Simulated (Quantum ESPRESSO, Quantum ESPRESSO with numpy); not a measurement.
# Band extrema and thermoelectric coefficients of KF (Carobbiite), part 5 of 5

Wanted: the gap, valleys, effective masses and constant-relaxation-time transport of KF (Carobbiite).

Quantum ESPRESSO 7.5; DFT PBE, scalar-relativistic, plane waves, PseudoDojo stringent norm-conserving pseudopotentials.

So far. Step 6 (Bands along a path): The path shows a direct gap of 5.99 eV (valence top at Γ, conduction bottom at Γ). Step 7 (Effective masses): The refined gap is 5.994 eV, within a few meV of the value on the ground-state mesh. The valence top is threefold here, which spin–orbit coupling would split.

### Step 8. Boltzmann transport at constant relaxation time

Boltzmann transport with one relaxation time: doping only moves the chemical potential, and τ drops out of the Seebeck and Hall coefficients.

This step: DFT PBE, scalar-relativistic, plane waves, PseudoDojo stringent norm-conserving pseudopotentials (Quantum ESPRESSO with numpy post-processing).

Numbers from this step:

* hole density-of-states mass at 300 K: 19.7 m_e, all valleys
* electron density-of-states mass at 300 K: 0.556 m_e, all valleys; rough where light
* gap used: 5.994 eV

Rigid bands, constant relaxation time; rows that the mesh does not resolve are left out; x, y and z agree. Transport, by row, the first 40 of 48 rows:

```
T (K)  doping (cm^-3, + holes)  mu - E_VBM (eV)  S x (uV/K)  sigma/tau x (1/(Ω m s))  kappa_e/tau x (W/(m K s))  S² sigma/tau x (W/(m K² s))  R_H, B along z (cm³/C)  Lorenz number (1e-8 V²/K²)  conductivity mass (m_e)  minority/majority carriers  mean S with tau ~ 1/DOS (uV/K)
  300                 -1.00e21            6.602       -17.5                  4.34e19                    3.17e14                      1.32e10                -0.00624                        2.43                    0.649                   2.70e-111                            -8.8
  300                 -3.00e20            6.277       -37.8                  1.42e19                    1.01e14                      2.02e10                 -0.0208                        2.38                    0.597                   2.60e-105                           -22.9
  300                 -1.00e20            6.129       -75.2                  4.90e18                    3.29e13                      2.77e10                 -0.0624                        2.24                    0.575                   2.40e-102                           -50.3
  300                 -3.00e19            6.046      -144.2                  1.49e18                    9.11e12                      3.10e10                  -0.208                        2.03                    0.566                   1.90e-100                          -107.2
  300                 -1.00e19            6.002      -225.9                  5.00e17                    2.89e12                      2.55e10                  -0.625                        1.92                    0.564                    3.30e-99                          -182.3
  300                 -3.00e18            5.965      -324.5                  1.50e17                    8.46e11                      1.58e10                   -2.08                        1.88                    0.563                    4.60e-98                          -278.3
  300                 -1.00e18            5.934      -417.7                  5.01e16                    2.80e11                       8.75e9                   -6.25                        1.86                    0.562                    4.50e-97                          -370.6
  300                 -1.00e17            5.874      -615.4                  5.02e15                    2.79e10                       1.90e9                   -62.5                        1.85                    0.562                    4.60e-95                          -567.9
  300                  1.00e17           0.2585        1091                  4.79e14                     2.46e9                       5.70e8                    43.7                        1.71                     5.88                    4.60e-95                            1011
  300                  1.00e18            0.199       892.6                  4.79e15                    2.46e10                       3.82e9                    4.37                        1.71                     5.88                    4.60e-97                           812.2
  300                  3.00e18           0.1706       797.9                  1.44e16                    7.39e10                       9.15e9                    1.46                        1.71                     5.88                    5.10e-98                           717.6
  300                  1.00e19           0.1394       694.2                  4.79e16                    2.46e11                      2.31e10                   0.437                        1.71                     5.88                    4.60e-99                           613.9
  300                  3.00e19            0.111       599.7                  1.44e17                    7.38e11                      5.16e10                   0.146                        1.71                     5.89                   5.10e-100                           519.4
  300                  1.00e20           0.0796       496.3                  4.78e17                    2.45e12                      1.18e11                  0.0436                        1.71                     5.89                   4.60e-101                           416.2
  300                  3.00e20           0.0506       402.7                  1.43e18                    7.32e12                      2.32e11                  0.0145                        1.71                     5.91                   5.00e-102                           323.2
  300                  1.00e21           0.0174       302.5                  4.71e18                    2.39e13                      4.31e11                 0.00435                        1.69                     5.99                   4.10e-103                           225.2
  600                 -1.00e21            6.598         -35                  4.33e19                    6.20e14                      5.31e10                -0.00624                        2.39                    0.651                    3.00e-55                           -18.5
  600                 -3.00e20            6.269       -73.7                  1.41e19                    1.89e14                      7.65e10                 -0.0208                        2.24                    0.601                    5.90e-52                           -46.8
  600                 -1.00e20            6.114      -134.2                  4.84e18                    5.96e13                      8.72e10                 -0.0624                        2.05                    0.582                    3.60e-50                           -97.2
  600                 -3.00e19            6.012      -222.1                  1.47e18                    1.70e13                      7.25e10                  -0.208                        1.92                    0.575                    8.50e-49                          -178.3
  600                 -1.00e19            5.944      -311.7                  4.92e17                    5.53e12                      4.78e10                  -0.625                        1.87                    0.573                    9.60e-48                            -265
  600                 -3.00e18            5.877      -413.6                  1.48e17                    1.64e12                      2.53e10                   -2.08                        1.85                    0.572                    1.20e-46                          -365.8
  600                 -1.00e18            5.819      -507.7                  4.93e16                    5.47e11                      1.27e10                   -6.25                        1.85                    0.572                    1.10e-45                          -459.6
  600                 -1.00e17            5.699      -705.9                  4.93e15                    5.46e10                       2.46e9                   -62.5                        1.85                    0.571                    1.10e-43                          -657.6
  600                  1.00e17           0.5841        1162                  3.59e14                     2.05e9                       4.84e8                    50.2                       0.952                     7.86                    1.10e-43                               -
  600                  1.00e18            0.465       963.1                  3.59e15                    2.05e10                       3.33e9                    5.02                       0.952                     7.86                    1.10e-45                           918.9
  600                  3.00e18           0.4082       868.5                  1.08e16                    6.15e10                       8.12e9                    1.67                       0.952                     7.86                    1.20e-46                           824.2
  600                  1.00e19            0.346       764.7                  3.59e16                    2.05e11                      2.10e10                   0.502                       0.952                     7.86                    1.10e-47                           720.5
  600                  3.00e19           0.2891       670.1                  1.08e17                    6.15e11                      4.83e10                   0.167                       0.952                     7.86                    1.20e-48                           625.8
  600                  1.00e20           0.2268       566.3                  3.58e17                    2.05e12                      1.15e11                  0.0502                       0.952                     7.87                    1.10e-49                           522.2
  600                  3.00e20           0.1696       471.7                  1.07e18                    6.13e12                      2.39e11                  0.0167                       0.952                     7.88                    1.20e-50                             428
  600                  1.00e21           0.1061       368.3                  3.55e18                    2.03e13                      4.81e11                 0.00504                       0.952                     7.95                    1.00e-51                           325.9
  900                 -1.00e21            6.592       -52.2                  4.31e19                    9.00e14                      1.18e11                -0.00624                        2.32                    0.654                    1.90e-36                           -28.7
  900                 -3.00e20            6.256      -105.3                  1.39e19                    2.66e14                      1.54e11                 -0.0208                        2.12                    0.607                    4.80e-34                           -70.7
  900                 -1.00e20            6.086      -177.5                  4.78e18                    8.45e13                      1.50e11                 -0.0625                        1.97                     0.59                    1.30e-32                            -135
  900                 -3.00e19            5.961      -271.9                  1.45e18                    2.45e13                      1.07e11                  -0.208                        1.88                    0.584                    2.20e-31                          -225.1
  900                 -1.00e19            5.866      -363.7                  4.84e17                    8.08e12                      6.40e10                  -0.625                        1.85                    0.582                    2.20e-30                          -315.3
  900                 -3.00e18            5.769      -466.4                  1.45e17                    2.41e12                      3.16e10                   -2.08                        1.84                    0.581                    2.60e-29                          -417.5
  900                 -1.00e18            5.683      -560.8                  4.85e16                    8.04e11                      1.52e10                   -6.25                        1.84                    0.581                    2.40e-28                          -511.7
  900                 -1.00e17            5.504      -759.1                  4.85e15                    8.03e10                       2.79e9                   -62.5                        1.84                    0.581                    2.40e-26                          -709.9
```

Mean of the diagonal. The Seebeck coefficient by p-type doping:

```
p-type doping (cm^-3)  300 K (μV/K)  600 K (μV/K)  900 K (μV/K)
               1.0e17          1091          1162          1188
               1.0e18           893           963           989
               3.0e18           798           868           894
               1.0e19           694           765           791
               3.0e19           600           670           696
               1.0e20           496           566           592
               3.0e20           403           472           498
               1.0e21           302           368           394
```

The density of states has structure finer than the step of the table below, so its rows give means over 0.2 eV, whole bins alone (the curve runs from -1.5 to 7.46 eV). Peaks (eV: height): -0.46: 6.93, -0.22: 20.5.

Density of states against energy, zero at the valence-band maximum; means over each step:

energy (eV), density of states (states/eV/cell) and a bar:
```
     -1.0        0.0 
     -0.8        0.1 
     -0.6        3.7 #######
     -0.4        6.0 ###########
     -0.2       16.6 ##############################
      0.0        3.5 ######
      0.2        0.0 
      0.4        0.0 
      0.6        0.0 
      0.8        0.0 
      1.0        0.0 
      1.2        0.0 
      1.4        0.0 
      1.6        0.0 
      1.8        0.0 
      2.0        0.0 
      2.2        0.0 
      2.4        0.0 
      2.6        0.0 
      2.8        0.0 
      3.0        0.0 
      3.2        0.0 
      3.4        0.0 
      3.6        0.0 
      3.8        0.0 
      4.0        0.0 
      4.2        0.0 
      4.4        0.0 
      4.6        0.0 
      4.8        0.0 
      5.0        0.0 
      5.2        0.0 
      5.4        0.0 
      5.6        0.0 
      5.8        0.0 
      6.0        0.0 
      6.2        0.1 
      6.4        0.1 
      6.6        0.1 
      6.8        0.1 
      7.0        0.2 
      7.2        0.2
```

Settings: bands on 22×22×22 points, 2036 star functions (5 a point), sums on 120×120×120; no shift of the gap.

The thermal density-of-states mass of electrons, 0.56 mₑ, agrees with 0.55 mₑ from the curvature and the valley count.

### Step 9. Summary of results

* gap: 5.994 eV, direct
* valence-band maximum: Γ
* conduction-band minimum: Γ
* electron masses (mₑ): 0.552, 0.552, 0.552
* hole masses along [100], from the top branch down (mₑ): 15.2, 15.2, 1.13
* hole masses along [111], from the top branch down (mₑ): 4.78, 4.78, 1.67
* Seebeck coefficient at 300 K, n-type 1e19 cm⁻³ (x, y, z): -226, -226, -226 µV/K
* Seebeck coefficient at 300 K, p-type 1e19 cm⁻³ (x, y, z): 694, 694, 694 µV/K

KF (Carobbiite) has a direct gap of 5.99 eV at this level, from Γ to Γ, with conductivity masses of 0.55 mₑ (from the curvature) for electrons and 5.9 mₑ (thermal average) for holes. The conduction valley is nearly isotropic. The valence top is 3-fold degenerate, so holes have several branches whose masses depend on direction. At 1e20 cm⁻³ and 300 K the power factor over τ is larger for holes, by a factor of 4.3; equal relaxation times are assumed, which favours heavy bands. Between 1e17 and 1e18 cm⁻³ the Seebeck coefficient of holes falls by 198 µV/K, the (k/e) ln 10 = 198 µV/K a decade of a non-degenerate gas. Holes this heavy tend to trap themselves as small polarons, for which band transport fails. Holes in wide-gap halides tend to trap themselves and hop, and such crystals are hard to dope, so the p-type rows are formal. Semilocal functionals usually give gaps that are too small, and light masses that are too light along with them. Without spin–orbit coupling the valence top is threefold; the coupling would split off one band and change the heavy-hole masses.

Measured cost of this study's runs, whether or not they are used above (Quantum ESPRESSO's pw.x, PBE, KF, 2 atoms, cutoff 84 Ry), all on 4 MPI ranks of Arm Neoverse V1, shared host:

| run | k-mesh | dense mesh | runs | wall time |
| --- | --- | --- | --- | --- |
| SCF | 6×6×6 | – | 2 | 4.2 to 4.9 s each |
| cell relaxation | 6×6×6 | – | 1 | 27 s |
| states at fixed density | 22×22×22 | 22×22×22 | 1 | 77 s |
| bands at fixed density | – | – | 2 | 12 to 40 s each |

Each time is that of one step. Some steps read the files of earlier runs, which need not all be listed here.

[Launcher and loader lines and one remark on files are left out of these logs.]

[Logs are printed without paths, hosts, clocks, repeated set-up lines and the standing remarks that a program may print on its own settings, such as how far it seeks lower states.]

[Hosts, paths, dates, database ids (printed as entryN), source tags and the programs' standing remarks are cut or masked in the printed files.]
